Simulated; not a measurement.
# Quasiparticle gap of InSe (layers cut from the bulk crystal)

Wanted: the gap of InSe (layers cut from the bulk crystal) with a many-body correction, and the time that it takes.

Method: PBE, then G0W0 on it, plane waves, PAW.

## Step 1: The starting structure

The cell holds 4 atoms: 2 Se and 2 In. Its edges and angles: a = 4.047 Å, b = 4.047 Å, c = 37.800 Å, α = 90.0°, β = 90.0°, γ = 120.0°. It derives from InSe. Vacuum lies along c.

The start is a generated structure, not a measured one. At the settings of the band run the largest force is still 0.07 eV/Å. The default PAW set here is soft_2. Its files were made with PBE. The Coulomb interaction is cut off across the vacuum.

## Step 2: Relaxation

The structure is relaxed first.

This step: DFT, PBE-D3(BJ), plane waves, PAW.

Contents of input.yaml:

```yaml
crystal:
  lattice:
    - [4.0473293151, 0.0, 0.0]
    - [-2.0236646575, 3.5050900044, 0.0]
    - [0.0, 0.0, 37.8]
  atoms:
    - { symbol: Se, position: [0.33333333, 0.66666666, 0.4297975616] }
    - { symbol: In, position: [0.66666667, 0.33333334, 0.46304079] }
    - { symbol: In, position: [0.66666667, 0.33333334, 0.53695921] }
    - { symbol: Se, position: [0.33333333, 0.66666666, 0.5702024384] }
  periodic: [true, true, false]
kpoints:
  mp_grid: { grid: [6, 6, 1] }
hamiltonian:
  xc: pbe
  dispersion: d3bj
scf:
  occupations: { method: fermi_dirac, width: 0.02 }
relax:
  f_tol: 0.01
  max_steps: 100
  cell: {}
```

Started as:

```console
> dft run input.yaml --threads 3 --pin off --max-ram 92160MiB --backend cuda --events-out ev --progress --plain --runs-dir out --devices 1 --max-vram 13GiB
```

Numbers of over 12 decimals in the logs are rounded to 6 here.

Log:

```text
GPUs: using 1 of 1 available (devices: 1).
Engine: dft, x86_64-unknown-linux-gnu
Pseudopotentials: kind: paw
Pseudopotential: Se, paw, valence charge 16, recommended cutoff 420 eV (normal), Se.paw
Pseudopotential: In, paw, valence charge 13, recommended cutoff 420 eV (normal), In.paw
Functional definition: PBE
  parameter kappa = 0.804
  parameter beta = 0.066725
  exchange = pbe_x(kappa = kappa, mu = beta*pi^2/3)
  correlation = pbe_c(beta = beta)
device memory: the entry about to start is reckoned to put 4.5 GiB on a device that reports 38.7 GiB free (of which the cap on the GPU budget leaves the run 13.0 GiB)
GPU FFT provider: cuFFT
GPU libraries: cuBLAS 13.8.2, cuFFT 12.4.0, cuSOLVER 12.3.4
Crystal: 4 atoms, lattice volume = 536.240 Å³
Basis set: ecut = 420 eV, 10519 PW (Γ), exchange–correlation on 60×60×512 points (8 copies of the dense FFT grid, shifted against one another)
Bands: 35, of which v1, the nominal top of the filled ones, is band 29 counted from 1 (28 counted from 0)
Symmetry: 12 space group operations
Space group: P-6m2 (ITA 187), of the structure as read, at distance tolerance 8.1e-5 Å
k-points: 7 of 36 (time reversal used)
Non-local potential: Se, projectors of the file, l = 0: 2, l = 1: 2, l = 2: 3, l = 3: 1
Non-local potential: In, projectors of the file, l = 0: 2, l = 1: 2, l = 2: 2, l = 3: 2
PAW form: soft (Blöchl's): semilocal exchange-correlation on the pseudo side does not see the compensation charge
PAW one-centre angular grid: Se, 590 points (default); XC on 64 Gauss nodes
PAW one-centre angular grid: In, 590 points (default); XC on 64 Gauss nodes
Initial density: superposition of atomic densities (neutral atoms: chi_scale 0, normalization atom), corrected by the library's trained network
Initial wavefunctions: pseudopotential atomic-orbital guess
GPU buffer pool allocated for 230400 grid points (all kernels)
GPU transforms: local potential and band sums: pruned to the plane-wave sphere, on 27×27×256
Functional: x = pbe(κ = 0.804, μ = 0.219515), c = pbe(β = 0.066725)
SCF iter   1: F=—  HF=-22136.800424 eV  |F-HF|=—  |Δ(HF+E_count)|=         —  Δρ=1.01e-3  dr2=1.20e-2  ethr=1.77e-3  ⟨swp⟩=13.4  Hψ=1481  notcnv=0
preconditioner: auto → Resta (q_TF=auto, 1.883 Å⁻¹)  ε∞=1.5  [insulator: Δε(μ)=1.479 eV  Ē_g=13.842 eV  σ=0.020 eV  W_gap=1.00  n_scr=64 (ndim 8)  ℏωp=9.9 eV  f_vac=0.764  D(μ)=0.00/eV (n_scr^D=0)  ε∞_Penn≈1.5  vacuum switching on, ρ_ref=1.4e-2 e/Å³]
SCF iter   2: F=—  HF=-22136.800059 eV  |F-HF|=—  |Δ(HF+E_count)|=   3.65e-4  Δρ=4.60e-4  dr2=5.74e-3  ethr=2.08e-5  ⟨swp⟩=4.0  Hψ=564  notcnv=0  defer=9
SCF iter   3: F=—  HF=-22136.799235 eV  |F-HF|=—  |Δ(HF+E_count)|=   8.24e-4  Δρ=2.41e-4  dr2=3.87e-4  ethr=9.90e-6  ⟨swp⟩=2.9  Hψ=345  notcnv=0  defer=9
SCF iter   4: F=—  HF=-22136.799481 eV  |F-HF|=—  |Δ(HF+E_count)|=   2.46e-4  Δρ=8.63e-5  dr2=3.83e-5  ethr=6.68e-7  ⟨swp⟩=2.9  Hψ=414  notcnv=0  defer=9
SCF iter   5: F=—  HF=-22136.799635 eV  |F-HF|=—  |Δ(HF+E_count)|=   1.54e-4  Δρ=2.51e-5  dr2=3.05e-6  ethr=6.60e-8  ⟨swp⟩=3.1  Hψ=456  notcnv=0  defer=9
SCF iter   6: F=—  HF=-22136.799642 eV  |F-HF|=—  |Δ(HF+E_count)|=   7.30e-6  Δρ=6.17e-6  dr2=1.90e-7  ethr=5.26e-9  ⟨swp⟩=3.1  Hψ=402  notcnv=0  defer=9
SCF iter   7: F=-22136.799643 eV  HF=-22136.799643 eV  |F-HF|=1.94e-8  |Δ(HF+E_count)|=   4.20e-7  Δρ=1.16e-6  dr2=7.50e-9  ethr=1.72e-10  ⟨swp⟩=6.0  Hψ=1026  notcnv=0
SCF 1 converged in 7 iterations: F = -22136.799643 eV  dr2 = 7.50e-9
  greatest PAW one-centre occupation: 1.000 electrons in one spin orbital (limit 2), on the Se atom at site 0 (counted from 0), in its partial waves of l = 2
relax step   1: F+E_penalty+E_count = -22136.79964252 eV  Δ(F+E_penalty+E_count) = +0.000e0 eV  max|allowed force component| = 1.756e-1 eV/Å  Δτ_max = 0.0000 Å  P = +0.144 N/m  Ω = 536.240 Å³  fix = [c, alpha, beta]  reactions: c +0.000 N/m  (7 SCF iters, dr2 threshold 1.00e-7 eV, accepted)
[...]
relax step   2: F+E_penalty+E_count = -22136.79418212 eV  Δ(F+E_penalty+E_count) = +5.460e-3 eV  max|allowed force component| = 2.750e-1 eV/Å  Δτ_max = 0.0827 Å  P = -0.672 N/m  Ω = 531.447 Å³  energy of the carried Pulay correction = +1.968e-4 eV  fix = [c, alpha, beta]  (6 SCF iters, dr2 threshold 4.00e-7 eV, rejected (line search))
[...]
relax step   3: F+E_penalty+E_count = -22136.80571472 eV  Δ(F+E_penalty+E_count) = -6.072e-3 eV  max|allowed force component| = 1.260e-2 eV/Å  Δτ_max = 0.0344 Å  P = -0.118 N/m  Ω = 532.956 Å³  energy of the carried Pulay correction = +1.345e-4 eV  fix = [c, alpha, beta]  reactions: c -0.000 N/m  (10 SCF iters, accepted)
[...]
relax step   4: F+E_penalty+E_count = -22136.80585161 eV  Δ(F+E_penalty+E_count) = -1.369e-4 eV  max|allowed force component| = 1.365e-2 eV/Å  Δτ_max = 0.0047 Å  P = -0.056 N/m  Ω = 531.983 Å³  energy of the carried Pulay correction = +1.746e-4 eV  fix = [c, alpha, beta]  reactions: c -0.000 N/m  (5 SCF iters, dr2 threshold 1.49e-8 eV, accepted)
[...]
relax step   5: F+E_penalty+E_count = -22136.80594832 eV  Δ(F+E_penalty+E_count) = -9.671e-5 eV  max|allowed force component| = 1.524e-3 eV/Å  Δτ_max = 0.0020 Å  P = +0.000 N/m  Ω = 531.226 Å³  energy of the carried Pulay correction = +2.059e-4 eV  fix = [c, alpha, beta]  reactions: c +0.000 N/m  (5 SCF iters, dr2 threshold 1.16e-8 eV, accepted)
[...]
relax step   6: F+E_penalty+E_count = -22136.80572924 eV  Δ(F+E_penalty+E_count) = +2.191e-4 eV  max|allowed force component| = 1.457e-3 eV/Å  Δτ_max = 0.0000 Å  P = +0.000 N/m  Ω = 531.226 Å³  fix = [c, alpha, beta]  reactions: c +0.000 N/m  stress off target by 8.17e-5 N/m on what of the cell is left free  SCF on the basis re-selected at this cell (its energy is not comparable with the rows above)  (5 SCF iters)
basis re-selected at this cell: Δ(F+E_penalty+E_count) = +2.191e-4 eV, ΔP = -0.000 N/m vs the last step (what re-selecting the basis moved, of the pressure what is left beyond the Pulay correction that the steps carried, after the strain that the cell walked since its last selection, with what the two solves' SCF thresholds leave and, on support functions, any second-order correction that the steps lacked; it is no measure of the basis error at this ecutwfc). The dense FFT grid was sized anew with the basis: this SCF ran on 27×27×256 points, the steps before it on 30×30×256, so part of this shift can come from that change (see relax.cell in the input reference). [rest of the remark cut]
SCF converged after 5 iterations
Free energy (F): -22136.805729 eV
Harris-Foulkes:  -22136.805729 eV  (|F-HF|=1.09e-10)
Internal energy: -22136.805729 eV  (E = F + TS)
E sigma→0 (E₀):  -22136.805729 eV
Fermi energy:    -5.159388 eV
--- Per-component energies (eV) ---
  E_band       = -1634.394517
  E_kinetic    = 721.828797
  E_local      = -156429.045407  (includes V_loc(G=0)·N_el)
  E_nonlocal   = -457.054583
  E_hartree    = 77546.531703
  E_xc         = -638.185242
  E_vxc        = -393.745668  (∫ρ·V_xc dr)
  E_paw        = -12132.837730  (= ΣΔE_a)
  E_vpaw       = -169.439707  (= ΣTr[D̂ρ^β])
  E_aug_tail   = -0.001150  (compensation charges beyond the density's cutoff)
  E_ewald      = 69252.843082
  E_disp       = -0.885200  (pairwise vdW)
  E_smearing   = -0.000000  (= −TS)
  E_closure    = -0.000000  (closes the sum)
  Σ components = -22136.805729   (vs F -22136.805729, Δ=0.00e0)
--- Forces (eV/Å), atoms counted from 1 ---
  atom   1  Se     0.00000000     0.00000000     0.00022924
  atom   2  In    -0.00000000    -0.00000000    -0.00145745
  atom   3  In    -0.00000000    -0.00000000     0.00145745
  atom   4  Se     0.00000000     0.00000000    -0.00022924
  max |Σ_I F_I| component: 1.39e-17 eV/Å
--- 2D stress c σ (N/m, compression-positive) ---
        0.000082      -0.000000       0.000000
       -0.000000       0.000082       0.000000
        0.000000       0.000000       0.000000
  P = ½ c Tr σ = 0.0001 N/m
--- Band table (eV; the first three rows and the last of 7) ---
  k-point 0: bands = [... 25 lower, -6.4381, -6.3644, -6.3644, -6.0583, -4.3650, -3.1481, -0.9145 (-0.9145°), -0.9145 (-0.9145°), ... 2 higher]
  k-point 1: bands = [... 25 lower, -7.3829, -6.7431, -6.6353, -5.9898, -3.4506, -2.4827, -1.5787 (-1.5787°), -0.7129 (-0.7129°), ... 2 higher]
  k-point 2: bands = [... 25 lower, -7.6799, -7.2543, -7.0965, -6.3291, -3.4727, -3.3492, -1.4469, -1.1607, ... 2 higher]
  k-point 6: bands = [... 25 lower, -8.7162, -7.7044, -7.2466, -7.0577, -3.4141, -2.8802, -1.9428, -0.9337, ... 2 higher]
  ° read free of the cell's end (the report's vacuum.weakly_bound_levels)
--- Relaxed structure (5 steps of the walk, 4 accepted, 1 SCFs on fresh bases) ---
  F+E_penalty+E_count = -22136.80572924 eV   max|allowed force component| = 1.457e-3 eV/Å   (the final SCF, on the basis selected at the relaxed cell)
  cell:  # Å, volume = 531.2258 Å³
    - [4.028361, -2.8732172553551005e-11, 0.0]
    - [-2.014180, 3.488663, 0.0]
    - [0.0, 0.0, 37.8]
  atoms:
    - { symbol: Se, position: [0.333333, 0.666667, 0.428793] }
    - { symbol: In, position: [0.666667, 0.333333, 0.463038] }
    - { symbol: In, position: [0.666667, 0.333333, 0.536962] }
    - { symbol: Se, position: [0.333333, 0.666667, 0.571207] }
```

Wall time 17 s (1 × NVIDIA H100 80GB HBM3 (shared by 6 runs) with 3 threads of AMD EPYC 7R13 (Zen 3), shared host); peak memory 1.1 GiB.

The steps of the relaxation:

```csv
step,energy less that of the first step (eV),largest force component (eV/Å),volume (Å³)
1,0.0000,0.1756,536.24
2,0.0055,0.2750,531.45
3,-0.0061,0.0126,532.96
4,-0.0062,0.0137,531.98
5,-0.0063,0.0015,531.23
6*,-0.0061,0.0015,531.23
```

Relaxation steps marked * repeat the geometry before them on a plane-wave basis chosen anew for their cell, so energy and pressure can jump there. Relaxation step 2 was tried and not accepted.

Forces are held to the 12 operations that the run works with; a distortion that breaks them can't arise in this run.

| cell as run | before | after | change |
| --- | --- | --- | --- |
| a (Å) | 4.047 | 4.028 | -0.5 % |
| b (Å) | 4.047 | 4.028 | -0.5 % |

The atoms that moved most (Å, along periodic axes as changes of fractional coordinates times the final cell, across vacuum about the mean position):

```
atom     dx     dy      dz  length
 Se1  0.000  0.000  -0.038   0.038
 Se4  0.000  0.000   0.038   0.038
```

The relaxed structure:

```xyz
4
Lattice="4.0284 0.0000 0.0000 -2.0142 3.4887 0.0000 0.0000 0.0000 37.8000" Properties=species:S:1:pos:R:3
Se    0.0000    2.3258   16.2084
In    2.0142    1.1629   17.5028
In    2.0142    1.1629   20.2972
Se    0.0000    2.3258   21.5916
```

The program's warnings for this run: band table not solved further.

## Step 3: Bands along the symmetry lines

Levels along a band path and on the mesh show where this functional puts the band edges.

This step: DFT, PBE, plane waves, PAW.

The cell differs from the one that the last finished run ended in (c 37.800 → 34.000 Å).

Contents of input.yaml:

```yaml
crystal:
  lattice:
    - [4.0283608186, 0.0, 0.0]
    - [-2.0141804093, 3.4886628045, 0.0]
    - [0.0, 0.0, 34.0]
  atoms:
    - { symbol: Se, position: [0.3333333333, 0.6666666667, 0.4208345916] }
    - { symbol: In, position: [0.6666666667, 0.3333333333, 0.4589064024] }
    - { symbol: In, position: [0.6666666667, 0.3333333333, 0.5410935976] }
    - { symbol: Se, position: [0.3333333333, 0.6666666667, 0.5791654084] }
  periodic: [true, true, false]
kpoints:
  mp_grid: { grid: [6, 6, 1] }
  band_path:
    path:
      - [0, 0, 0]
      - [0.5, 0, 0]
      - [0.3333333333333, 0.3333333333333, 0]
      - [0, 0, 0]
    npoints: 10
hamiltonian:
  xc: pbe
scf:
  occupations: { method: fermi_dirac, width: 0.02 }
  n_extra_bands: 5
output:
  eigenvalues: true
  forces: true
  stress: true
  write_density: true
  write_potential: true
  elf: true
  volumetric_format: npy
```

Log:

```text
[...]
GPUs: using 1 of 1 available (devices: 1).
[...]
GPU FFT provider: cuFFT
GPU libraries: cuBLAS 13.8.2, cuFFT 12.4.0, cuSOLVER 12.3.4
Crystal: 4 atoms, lattice volume = 477.822 Å³
Basis set: ecut = 420 eV, 9353 PW (Γ), exchange–correlation on 54×54×480 points (8 copies of the dense FFT grid, shifted against one another)
Bands: 34, of which v1, the nominal top of the filled ones, is band 29 counted from 1 (28 counted from 0)
Symmetry: 12 space group operations
[...]
k-points: 7 of 36 (time reversal used)
[...]
GPU buffer pool allocated for 174960 grid points (all kernels)
[...]
SCF iter   1: F=—  HF=-22135.921143 eV  |F-HF|=—  |Δ(HF+E_count)|=         —  Δρ=1.05e-3  dr2=1.25e-2  ethr=1.77e-3  ⟨swp⟩=14.6  Hψ=1423  notcnv=0
[...]
SCF iter   7: F=-22135.920536 eV  HF=-22135.920535 eV  |F-HF|=1.86e-8  |Δ(HF+E_count)|=   3.74e-7  Δρ=9.77e-7  dr2=4.64e-9  ethr=1.72e-10  ⟨swp⟩=20.6  Hψ=2310  notcnv=0
SCF 1 converged in 7 iterations: F = -22135.920536 eV  dr2 = 4.64e-9
  Residual-converged pass: ⟨swp⟩=1.1  Hψ=267  notcnv=0  max |occ|·‖R‖ = 6.8e-9 eV (tolerance 1.0e-8 eV)  dr2=4.64e-9  dr2_onsite=2.50e-9  max |Δocc| = 7.2e-27
[...]
NSCF: frozen V_eff on 31 k-points
SCF converged after 7 iterations
Free energy (F): -22135.920536 eV
[...]
Internal energy: -22135.920536 eV  (E = F + TS)
E sigma→0 (E₀):  -22135.920536 eV
Fermi energy:    -5.159350 eV
[...]
--- Forces (eV/Å), atoms counted from 1 ---
  atom   1  Se     0.00000000     0.00000000    -0.07320952
  atom   2  In     0.00000000    -0.00000000    -0.06061753
  atom   3  In     0.00000000    -0.00000000     0.06061753
  atom   4  Se     0.00000000     0.00000000     0.07320952
  max |Σ_I F_I| component: 2.78e-17 eV/Å
--- 2D stress c σ (N/m, compression-positive) ---
        1.101518       0.000000       0.000000
        0.000000       1.101518       0.000000
        0.000000       0.000000       0.000000
  P = ½ c Tr σ = 1.1015 N/m
--- Band table (eV; the first three rows and the last of 7) ---
  k-point 0: bands = [... 25 lower, -6.4381, -6.3644, -6.3644, -6.0582, -4.3650, -3.1481, -0.9145, -0.9145, ... 1 higher]
  k-point 1: bands = [... 25 lower, -7.3829, -6.7431, -6.6353, -5.9897, -3.4506, -2.4826, -1.5786 (-1.5786°), -0.7129, ... 1 higher]
  k-point 2: bands = [... 25 lower, -7.6798, -7.2543, -7.0964, -6.3291, -3.4726, -3.3492, -1.4468, -1.1607, ... 1 higher]
  k-point 6: bands = [... 25 lower, -8.7162, -7.7044, -7.2466, -7.0577, -3.4140, -2.8801, -1.9427, -0.9337, ... 1 higher]
  ° read free of the cell's end (the report's vacuum.weakly_bound_levels)
```

Wall time 11 s (1 × NVIDIA H100 80GB HBM3 (shared by 6 runs) with 3 threads); peak memory 1.1 GiB.

Numbers from this step:

```
filled bands                    : 29
gap                             : 1.622 eV
valence top at                  : k = (0.100, 0.100, 0.000)
conduction bottom at            : Γ
least direct gap                : 1.693 eV
cell height                     : 34 Å
thickness between outer atoms   : 5.383 Å
ionisation potential (top face) : 5.987 eV
electron affinity (top face)    : 4.365 eV
```

Over mesh and path the gap is 1.622 eV, from k = (0.100, 0.100, 0.000) to k = Γ. The least direct gap found is 1.693 eV, at k = Γ. On the 6×6×1 mesh alone the same run gives 1.625 eV, so that mesh misses an edge of PBE: 1.625 − 1.622 = +0.003 eV.

The electronic bands at the labelled points (eV, zero at the top of the highest nominally filled band):

```
  point  band 26  band 27  band 28  band 29  band 30  band 31  band 32  band 33
      Γ    -0.45    -0.38    -0.38    -0.07     1.62     2.84     5.07     5.07
halfway    -1.71    -1.03    -0.89    -0.08     2.76     2.93     4.86     4.86
      M    -1.53    -1.49    -1.31    -0.92     2.32     2.33     4.22     4.54
halfway    -2.16    -1.86    -1.33    -0.93     2.68     2.83     4.33     4.87
      K    -2.73    -1.72    -1.26    -1.07     2.57     3.11     4.04     5.05
halfway    -1.65    -1.56    -1.34    -0.13     3.05     3.34     4.37     5.25
      Γ    -0.45    -0.38    -0.38    -0.07     1.62     2.84     5.07     5.07
```

ELF in the ca plane at fractional y = 0.333, with atoms of In within 0.2 Å of it. It is the smooth field of the valence electrons, not physical close to the nuclei.

Values, 6 rows by 16 columns, each cell a mean:
```
0.00 0.00 0.00 0.00 0.00 0.02 0.14 0.31 0.23 0.28 0.43 0.24 0.27 0.27 0.07 0.01
0.00 0.00 0.00 0.00 0.00 0.00 0.02 0.15 0.11 0.16 0.39 0.07 0.18 0.08 0.01 0.00
0.00 0.00 0.00 0.00 0.00 0.00 0.03 0.16 0.15 0.20 0.41 0.12 0.19 0.10 0.01 0.00
0.00 0.00 0.00 0.00 0.00 0.04 0.23 0.43 0.27 0.27 0.39 0.24 0.35 0.39 0.13 0.01
0.00 0.00 0.00 0.00 0.01 0.12 0.53 0.68 0.47 0.13 0.08 0.22 0.60 0.66 0.36 0.04
0.00 0.00 0.00 0.00 0.01 0.10 0.48 0.65 0.43 0.17 0.15 0.23 0.57 0.63 0.31 0.04
```
Columns run along c (16.0 Å, from fractional 0.20 to 0.68 of the cell), rows up along a (4.0 Å). Atoms in or near the plane, at fractional coordinates: In at (0.46, 0.67), In at (0.54, 0.67).

Valence density in the ca plane at fractional y = 0.333, with atoms of In within 0.2 Å of it. It is the smooth field of the valence electrons, not physical close to the nuclei.

Ten steps, logarithmic in the rise over the least value, from '0' (0 e/Å³) to '9' (11 e/Å³), each cell a mean:
```
00000000000000000001122332211123322211000000
00000000000000000000123565322246653110000000
00000000000000000000125898532368974210000000
00000000000000000000126999633479985210000000
00000000000000000000125787532368874210000000
00000000000000000000123555322245542110000000
00000000000000000001122222111122222211000000
00000000000000000011222211000011122221000000
00000000000000000012222110000001122221100000
00000000000000000012222110000001122221100000
00000000000000000011222211100011122221000000
```
Columns run along c (16.0 Å, from fractional 0.20 to 0.68 of the cell), rows up along a (4.0 Å). Atoms in or near the plane, at fractional coordinates: In at (0.46, 0.67), In at (0.54, 0.67).

[end of part 1 of 2]

[Paths, hosts, dates, memory and timing lines, banners, echoed tables and standing remarks are left out of the program output.]

[Logs are printed without paths, hosts, clocks, repeated set-up lines and the standing remarks that a program may print on its own settings, such as how far it seeks lower states.]

[Runs of the session that timed out or met a known fault of the program may be left out.]

[Cells called generated may have been cut or substituted from an entry of the Crystallography Open Database or the Materials Project.]

[Hosts, paths, dates, database ids (printed as entryN), source tags and the programs' standing remarks are cut or masked in the printed files.]
